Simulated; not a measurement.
# Bilayer HgIBr: surface electronic structure, part 2 of 6

How far below the vacuum do the levels of bilayer HgIBr lie, and where along the normal do they sit?

DFT, PBEsol, plane-wave PAW, default files, scalar-relativistic (the session's first sound run).

So far, ionisation potential, upper face (eV): step 3 (relaxing the atoms) 5.90.

## 4. Layer-resolved bands, DOS and potential

The main run: bands along the zone's path, each state's share in the top and middle regions, the DOS and the planar potential.

Contents of input.yaml:

```yaml
crystal:
  lattice:
    - [4.3630015119, 0.0, 0.0]
    - [1.456548428, 4.1126936271, 0.0]
    - [0.0, 0.0, 25.0139718146]
  atoms:
    - { symbol: I, position: [0.885342496, 0.885342496, 0.6785226922] }
    - { symbol: Hg, position: [0.175457365, 0.175457365, 0.6131599513] }
    - { symbol: Br, position: [0.4504980205, 0.4504980205, 0.5529531719] }
    - { symbol: I, position: [0.113765008, 0.113765008, 0.4473945798] }
    - { symbol: Hg, position: [0.8235203689, 0.8235203689, 0.3823715617] }
    - { symbol: Br, position: [0.5514167416, 0.5514167416, 0.321186105] }
kpoints:
  mp_grid: { grid: [6, 6, 1] }
scf:
  occupations: { method: fermi_dirac, width: 0.02 }
  n_extra_bands: 13
hamiltonian:
  xc: pbesol
  pseudopotentials: { kind: paw }
output:
  forces: true
  write_potential: true
  volumetric_format: []
  efg: { contact_densities: true }
  dos:
    projected: true
    de: 0.05
    e_range: [-30, 12]
    method: { smearing: { sigma: 0.12, scheme: gaussian } }
  eigenstates:
    kpoints:
      - [0.5, 0.0, 0.0]
      - [0.45833333, 0.0, 0.0]
      - [0.41666667, 0.0, 0.0]
      - [0.375, 0.0, 0.0]
      - [0.33333333, 0.0, 0.0]
      - [0.29166667, 0.0, 0.0]
      # [... 38 more points ...]
      - [0.05, -0.05, 0.0]
      - [0.025, -0.025, 0.0]
    e_range: [-8.0, 6.0]
    unfold:
      supercell_matrix: [[1, 0, 0], [0, 1, 0], [0, 0, 1]]
      layers:
        axis: 3
        edges: [0.161276, 0.416926, 0.417026, 0.582957, 0.583057, 0.838433]
efield:
  axis: 3
  dipole_correction: true
```

On the command line:

```
$ dft run input.yaml --threads 4 --pin off --max-ram 12288MiB --backend cpu --events-out ev --progress --plain --runs-dir out
```

Numbers of over 12 decimals in the logs are rounded to 6 here.

The log of the run:

```text
[...]
I, Hg: output.efg is read without spin–orbit coupling, which moves field gradients at and beside such atoms by some per cent and up to a factor of two; PAW files take it under magnetization.noncollinear and magnetization.spin_orbit
[...]
Crystal: 6 atoms, lattice volume = 448.843 Å³
Basis set: ecut = 420 eV, 8765 PW (Γ), exchange–correlation on 60×60×360 points (8 copies of the dense FFT grid, shifted against one another)
Bands: 57, of which v1, the nominal top of the filled ones, is band 44 counted from 1 (43 counted from 0)
Symmetry: 2 space group operations
[...]
k-points: 13 of 36 (time reversal used)
[...]
SCF iter   1: F=—  HF=-47675.540039 eV  |F-HF|=—  |Δ(HF+E_count)|=         —  Δρ=1.50e-3  dr2=2.47e-2  ethr=1.77e-3  p=0.063 e·Å  D=2.55e-2 V/Å  ΔV_dip=-0.64 eV  dr2_dipole=4.91e-3  V_vac-E_F(+/−)=5.25/5.89 eV  ⟨swp⟩=12.0  Hψ=4058  notcnv=0  defer=22
[...]
SCF iter   9: F=-47675.540295 eV  HF=-47675.540295 eV  |F-HF|=8.77e-9  |Δ(HF+E_count)|=   9.06e-8  Δρ=9.89e-7  dr2=5.39e-9  ethr=1.14e-10  p=0.109 e·Å  D=4.40e-2 V/Å  ΔV_dip=-1.10 eV  dr2_dipole=1.51e-11  V_vac-E_F(+/−)=4.85/5.95 eV  ⟨swp⟩=21.2  Hψ=6235  notcnv=0
SCF 1 converged in 9 iterations: F = -47675.540295 eV  dr2 = 5.39e-9
[...]
efield: sawtooth ramp at fractional position 0.9499 (kept from the solve that this one continues, or follows in the run), width 0.1000; the density the first Hamiltonian is built on has a dipole p = 0.109 e·Å; the dipole correction subtracts the counter field D = 4.40e-2 V/Å, which shifts the + side's vacuum level by -1.10 eV against the − side's; the planar-averaged density in the ramp window peaks in size at 1.7e-6 e/Å³
[...]
SCF converged after 9 iterations
Free energy (F): -47675.540295 eV
[...]
Internal energy: -47675.540295 eV  (E = F + TS)
E sigma→0 (E₀):  -47675.540295 eV
Fermi energy:    -0.041505 eV
Dipole field:    D = 0.044016 V/Å  (p = 0.109181 e·Å, saw-weighted, corrected)
Work function:   Φ+ = 4.8465 eV   Φ− = 5.9475 eV
[...]
--- Forces (eV/Å), atoms counted from 1 ---
  atom   1  I     -0.00622319    -0.00439795     0.07228555
  atom   2  Hg    -0.01939429    -0.01370600     0.05807241
  atom   3  Br     0.01828850     0.01292454     0.02404157
  atom   4  I      0.01735396     0.01226410    -0.03841755
  atom   5  Hg     0.00331636     0.00234368    -0.06397295
  atom   6  Br    -0.01334415    -0.00943035    -0.05201417
  max |Σ_I F_I| component: 5.13e-6 eV/Å
--- PAW observables at the nuclei: V_zz in 10²¹ V/m², potentials from the cell's mean, atoms counted from 1 ---
  atom   1  I  V_zz =   +67.775785   η = 0.0786   by run symmetry: allowed
            electrostatic potential = -8879.752714 V   contact ρ = 1601689.931577 e/Å³
  atom   2  Hg V_zz =   -41.579141   η = 0.1100   by run symmetry: allowed
            electrostatic potential = -16778.464384 V   contact ρ = 14111543.757331 e/Å³
  atom   3  Br V_zz =   +46.821026   η = 0.0078   by run symmetry: allowed
            electrostatic potential = -4900.399926 V   contact ρ = 292720.676715 e/Å³
  atom   4  I  V_zz =   +67.495077   η = 0.0893   by run symmetry: allowed
            electrostatic potential = -8880.241133 V   contact ρ = 1601694.576532 e/Å³
  atom   5  Hg V_zz =   -42.410207   η = 0.0951   by run symmetry: allowed
            electrostatic potential = -16779.046132 V   contact ρ = 14111554.087771 e/Å³
  atom   6  Br V_zz =   +47.769567   η = 0.0611   by run symmetry: allowed
            electrostatic potential = -4901.081984 V   contact ρ = 292718.314329 e/Å³
--- Band table (eV; the first three rows and the last of 13) ---
  k-point 0: bands = [... 40 lower, -1.6099, -1.5486, -1.2593, -1.1502, 0.9697, 1.8287, 2.8290, 3.3804, ... 9 higher]
  k-point 1: bands = [... 40 lower, -1.6502, -1.5760, -1.3938, -1.1127, 1.2398, 1.9211, 3.2370, 3.7236, ... 9 higher]
  k-point 2: bands = [... 40 lower, -1.6741, -1.6221, -1.3201, -1.0918, 1.2663, 1.9172, 3.4326, 3.9018, ... 9 higher]
  k-point 12: bands = [... 40 lower, -2.1298, -1.9052, -1.4343, -1.3118, 1.0207, 1.7243, 3.4613, 4.0586, ... 9 higher]
```

It took 44 s on 4 threads of Intel Xeon Platinum 8259CL at 2.50GHz (Skylake/Cascade Lake), shared host; peak memory 1.6 GiB; 2.7 min of CPU time.

Numbers from this step:

```yaml
free_energy: -47675.5403 eV
fermi_energy: -0.04150 eV
zero_of_energy: valence-band maximum
share_of_occupied_states_in_no_projected_shell: 0.0077 of the occupied states in the window
```

A(k,E), total over k along the path and E. Zero: valence-band maximum.

Ten even steps from '0' (0.1 eV⁻¹) to '9' (7.1 eV⁻¹), each cell a mean:
```
121232111234322222223333453211
111222333333222111222212334333
222223333322222222210000013443
000011222210000000000000000122
000000000000000000000000000000
111221112122111111111112222111
111111111111111111111111111111
000000011000000000000000000001
000000000000000000000000000000
000000000000000000000000000000
333333343322222111222222222334
555567899975443343333333346789
444456544467765444444456777654
223433222233334444555554433222
333332222223333333333344333222
322000011000122333333321100011
222222222222222222222112222222
222221111112222222222222221111
100000000000000111111111000000
555555444555555666665555555544
999988888899999999999999998888
555556666665555555555555566666
```
Columns: k along the path (Å⁻¹) from 0 to 2.89 (not evenly spaced); rows upwards: E (eV) from -6.65 to 6.14.

A(k,E), top over k along the path and E. Zero: valence-band maximum.

Ten even steps from '_' (0.03 eV⁻¹) to '@' (3.68 eV⁻¹), each cell a mean:
```
::::::..::::........::====--::::::::::::::----::----::::....
______::::........::--::______________..::::::::----........
::::::::..::------::..::::::::::::::::..__________..==------
________..::::::::::..________________________________..::::
____________________________________________________________
____________________________________________________________
::::::::::::........::::::::::........::::::::....::::::....
______________....______________....______________________..
____________________________________________________________
____________________________________________________________
____________________________________________________________
--------====++####**--::......::::::................::==**##
::::::::--==--....::++++++==------------------====++++==::..
____....::..............::::::::::::::::::::::::--::..____..
..::::--::::........::::..::::::::::::::::::::::::::::::....
::::..__________________..::::::::::::::::::::....__________
____________........__________________________________......
::::::::::::........::::::::::::::::::::::::::::::::::::....
________________________________________....________________
......__________________________________..........__________
%%%%%%%%%%%%%%####%%%%%%@@@@@@@@@@@@@@@@@@@@@@%%%%%%%%%%####
############################################################
```
Columns: k along the path (Å⁻¹) from 0 to 2.89 (not evenly spaced); rows upwards: E (eV) from -6.65 to 6.14.

A(k,E), middle over k along the path and E. Zero: valence-band maximum.

Ten even steps from '0' (0.03 eV⁻¹) to '9' (1.86 eV⁻¹), each cell a mean:
```
221121000122221222224333442000
111222222233333333332212344322
333334434432222222210000013443
000012333210000000000000000133
000000000000000000000000000000
222222222222222222222222222222
222222211222222211222221122211
000000011000000011000000000011
000000000000000000000000000000
000000000000000000000000000000
777777899864433333333444456789
445557755787665555554444567775
776789999977765555455557888999
334666555577756666666665656555
556664333345577655556677765433
443100111101234555555543210011
222222222222222222222222222222
222221111112222211222222222111
000000000000000000000000000000
111000000000111111111111000000
222221111122222222222222222111
222222211222222222222222222211
```
Columns: k along the path (Å⁻¹) from 0 to 2.89 (not evenly spaced); rows upwards: E (eV) from -6.65 to 6.14.

A(k,E), bottom over k along the path and E. Zero: valence-band maximum.

Values in eV⁻¹, 12 rows by 16 columns, each cell a mean:
```
0.18 0.25 0.66 0.61 0.60 0.70 0.60 0.48 0.41 0.43 0.53 0.40 0.54 0.96 0.82 0.59
0.46 0.47 0.49 0.55 0.55 0.48 0.17 0.15 0.23 0.20 0.07 0.04 0.04 0.08 0.35 0.56
0.25 0.34 0.38 0.28 0.27 0.41 0.47 0.28 0.12 0.12 0.27 0.47 0.51 0.51 0.39 0.26
0.36 0.26 0.23 0.37 0.40 0.22 0.13 0.30 0.44 0.44 0.30 0.12 0.08 0.10 0.24 0.40
0.04 0.04 0.04 0.05 0.06 0.04 0.04 0.04 0.04 0.04 0.04 0.04 0.04 0.04 0.05 0.06
0.63 0.60 0.52 0.48 0.50 0.39 0.39 0.43 0.45 0.46 0.49 0.46 0.47 0.46 0.45 0.49
1.07 1.17 1.63 1.80 1.78 1.89 1.70 1.21 0.95 0.90 0.87 0.91 1.21 1.70 1.85 1.78
0.93 0.93 0.62 0.46 0.46 0.47 0.62 0.91 1.06 1.10 1.17 1.23 1.02 0.60 0.47 0.46
0.38 0.43 0.56 0.60 0.61 0.59 0.51 0.50 0.56 0.56 0.48 0.39 0.33 0.45 0.58 0.61
0.59 0.46 0.24 0.17 0.16 0.20 0.37 0.60 0.64 0.65 0.67 0.66 0.60 0.37 0.20 0.16
2.42 2.36 2.22 2.11 2.10 2.24 2.48 2.64 2.67 2.67 2.64 2.55 2.41 2.25 2.14 2.09
1.66 1.70 1.86 1.97 1.98 1.87 1.58 1.40 1.36 1.36 1.40 1.49 1.67 1.85 1.94 1.99
```
Columns: k along the path (Å⁻¹) from 0 to 2.89 (not evenly spaced); rows upwards: E (eV) from -6.65 to 6.14.

Peaks of A(k,E) at the labelled points: for each region the eleven nearest the zero at most, each over 6 % of that point's highest, and the highest may be left out; weight and spread sum the levels within three half widths or 0.3 eV, so near peaks share levels. Peaks of the spectral function, the first 40 of 176 rows:

```
point  weight on  E (eV)  A (1/eV)  weight near the peak  rms spread of levels (eV)
    S      total   -2.99     3.592                     1                          0
    S      total   -2.55     3.829                     2                      0.154
    S      total   -2.25     3.914                     1                          0
    S      total   -1.89     3.689                     1                          0
    S      total   -1.23     3.878                     2                      0.144
    S      total   -0.95     4.119                     2                      0.144
    S      total   -0.57     6.517                     2                      0.028
    S      total   -0.19     4.456                     2                      0.095
    S      total   -0.01     4.217                     2                      0.095
    S      total    2.23     3.287                     1                          0
    S      total    2.93     3.279                     1                          0
    S        top   -5.75     6.186                 1.887                      0.014
    S        top   -4.21     2.411                 0.739                          0
    S        top   -2.99     1.674                 0.487                          0
    S        top   -2.57     1.665                 0.473                          0
    S        top   -2.27     0.627                 0.592                      0.124
    S        top   -1.91     0.514                 0.118                          0
    S        top   -1.23     1.114                 0.782                      0.136
    S        top   -0.95     1.962                 0.782                      0.136
    S        top   -0.57     2.798                 0.883                      0.027
    S        top    2.23     2.065                 0.644                          0
    S        top    4.55     2.315                 0.721                          0
    S     middle   -2.99     1.565                 0.451                          0
    S     middle   -2.55     1.418                 0.789                      0.154
    S     middle   -2.25       1.6                 0.423                          0
    S     middle   -1.91     1.185                 0.307                          0
    S     middle   -1.23     2.219                 0.965                      0.137
    S     middle   -0.95     1.421                 0.965                      0.137
    S     middle   -0.57     1.106                 0.275                      0.028
    S     middle   -0.17     2.042                 1.076                      0.094
    S     middle   -0.01     2.327                 1.076                      0.094
    S     middle    2.23     1.054                  0.32                          0
    S     middle    2.93     1.081                  0.33                          0
    S     bottom   -3.63     2.209                 0.672                          0
    S     bottom   -2.55     0.758                 0.619                      0.136
    S     bottom   -2.25      1.69                 0.457                          0
    S     bottom   -1.89     1.989                 0.575                          0
    S     bottom   -1.23     0.543                 0.252                      0.142
    S     bottom   -0.93     0.741                 0.144                          0
    S     bottom   -0.55     2.725                 0.842                      0.026
```

The DOS has structure finer than the step of the table below, so its rows give means over 1 eV, whole bins alone (the curve runs from -16.1 to 7.93 eV). Peaks (eV: height): total -6.2: 19.4, -5.8: 22.8, -5.2: 15.3, -1.0: 12.0; Hg 5d -6.8: 5.01, -6.2: 17.1, -5.8: 22.2, -5.2: 15.1; Br 4p -2.6: 3.54, -1.9: 3.54, -1.0: 4.81, -0.6: 3.92; I 5p -2.6: 2.76, -1.9: 2.94, -1.0: 6.49, -0.3: 5.59; I 5s -12.0: 6.54, -11.5: 6.67.

* holds the states left over by the projection beside any projected weight of its own. Table of DOS by E, zero at the valence-band maximum; means over each step; 7 of 8 lines; values in states/eV/cell:

```
E (eV)    total    Hg 5d    Br 4p     I 5p     I 5s    Hg 6s   Hg 6p*
   -15  0.00332   7.6e-5   1.1e-5   1.8e-5   3.3e-5   2.1e-4        0
   -14     2.79   0.0784   0.0101  0.00907   0.0125    0.114   9.4e-4
   -13     1.21   0.0367  0.00469  0.00108  0.00328   0.0431   4.2e-4
   -12     2.96   0.0838  0.00607   0.0149     2.72   0.0863  0.00630
   -11     1.04   0.0327  0.00366  0.00510    0.958   0.0231  0.00266
   -10        0        0        0        0        0        0        0
    -9        0        0        0        0        0        0        0
    -8        0        0        0        0        0        0        0
    -7     1.99     1.48    0.202    0.136   0.0698   0.0277   0.0106
    -6     13.5     12.5    0.408    0.336   0.0810   0.0452   0.0241
    -5     4.55     4.47   0.0303   0.0404  0.00680  0.00498  0.00243
    -4     3.21    0.455    0.630    0.680   0.0436     1.35   0.0145
    -3     3.22    0.139     1.39     1.25   0.0255    0.334   0.0708
    -2     5.28    0.119     2.76     2.19   0.0118   0.0363    0.151
    -1     7.82    0.286     3.86     3.49   0.0112   0.0583    0.109
     0     4.46    0.176     1.61     2.59   8.6e-4   0.0583   0.0272
     1        0        0        0        0        0        0        0
     2     1.55   0.0419    0.330    0.409   0.0185    0.657   0.0763
     3     2.45   0.0635    0.534    0.634   0.0261     1.03    0.127
     4    0.528   4.4e-4  0.00303  0.00552   3.3e-4  0.00475    0.514
     5     3.45  0.00255   0.0313   0.0401  0.00114   0.0232     3.35
     6     4.29  0.00236   0.0476   0.0485   5.8e-4   0.0140     4.18
     7     4.99  0.00173   0.0205   0.0202   5.2e-4  0.00909     4.94
```

Sums over each group's atoms; a table of it gives point samples, which can step over narrow peaks. Table of DOS of the group by E, zero at the valence-band maximum; 7 of 12 lines; values in states/eV:

```
E (eV)  layer 2: Hg 5d  other layers: Hg 5d  other layers: Br 4p  layer 3: Br 4p  layer 1: I 5p  other layers: I 5p  layer 1: I 5s
   -15               0                    0                    0               0              0                   0              0
   -14          0.0808               1.5e-4               1.8e-5         0.00981        0.00212             0.00763        0.00404
   -13               0               2.6e-5                    0               0              0                   0              0
   -12           0.157               3.6e-4               2.4e-5         0.00583         0.0280              5.0e-4           5.08
   -11               0               3.7e-5                    0               0              0                   0              0
   -10               0                    0                    0               0              0                   0              0
    -9               0                    0                    0               0              0                   0              0
    -8               0                    0                    0               0              0                   0              0
    -7           0.596              0.00147               1.4e-4          0.0779         0.0502             0.00159         0.0255
    -6            6.27                 3.18                0.376          0.0858         0.0858               0.286        0.00614
    -5          8.5e-4                 3.04              0.00921          6.9e-4         4.9e-5              0.0154         6.2e-6
    -4           0.317               0.0244               0.0194           0.589          0.493              0.0544         0.0554
    -3          0.0188               0.0130               0.0686           0.952          0.903               0.148        0.00573
    -2          0.0619               0.0472                 1.43            1.20          0.716                1.47        0.00178
    -1           0.275                0.108                 1.92            2.55           4.54               0.931        0.00283
     0          0.0159                0.238                 1.03           0.386          0.118                3.15         2.8e-4
     1               0                    0                    0               0              0                   0              0
     2          0.0133              0.00176              0.00932          0.0927          0.114             0.00801        0.00573
     3         0.00363                0.133                 1.05          0.0849         0.0319                1.30        0.00283
     4               0               2.3e-4               9.2e-4          1.3e-4         3.4e-4             0.00211         3.2e-5
     5         0.00187              0.00135               0.0123          0.0279         0.0392              0.0149         6.8e-4
     6          8.2e-4              0.00113               0.0157          0.0267         0.0256              0.0191         1.2e-4
     7          8.6e-4               3.4e-4              0.00198         0.00812        0.00398             0.00462         1.8e-4
```

[end of part 2 of 6]

[Logs are printed without paths, hosts, clocks, repeated set-up lines and the standing remarks that a program may print on its own settings, such as how far it seeks lower states.]

[Hosts, paths, dates, database ids (printed as entryN), source tags and the programs' standing remarks are cut or masked in the printed files.]

[Maps of the electrostatic potential energy from the program leave out the sawtooth potential of an applied field or a dipole correction, so their vacuum need not be flat; work functions include it.]
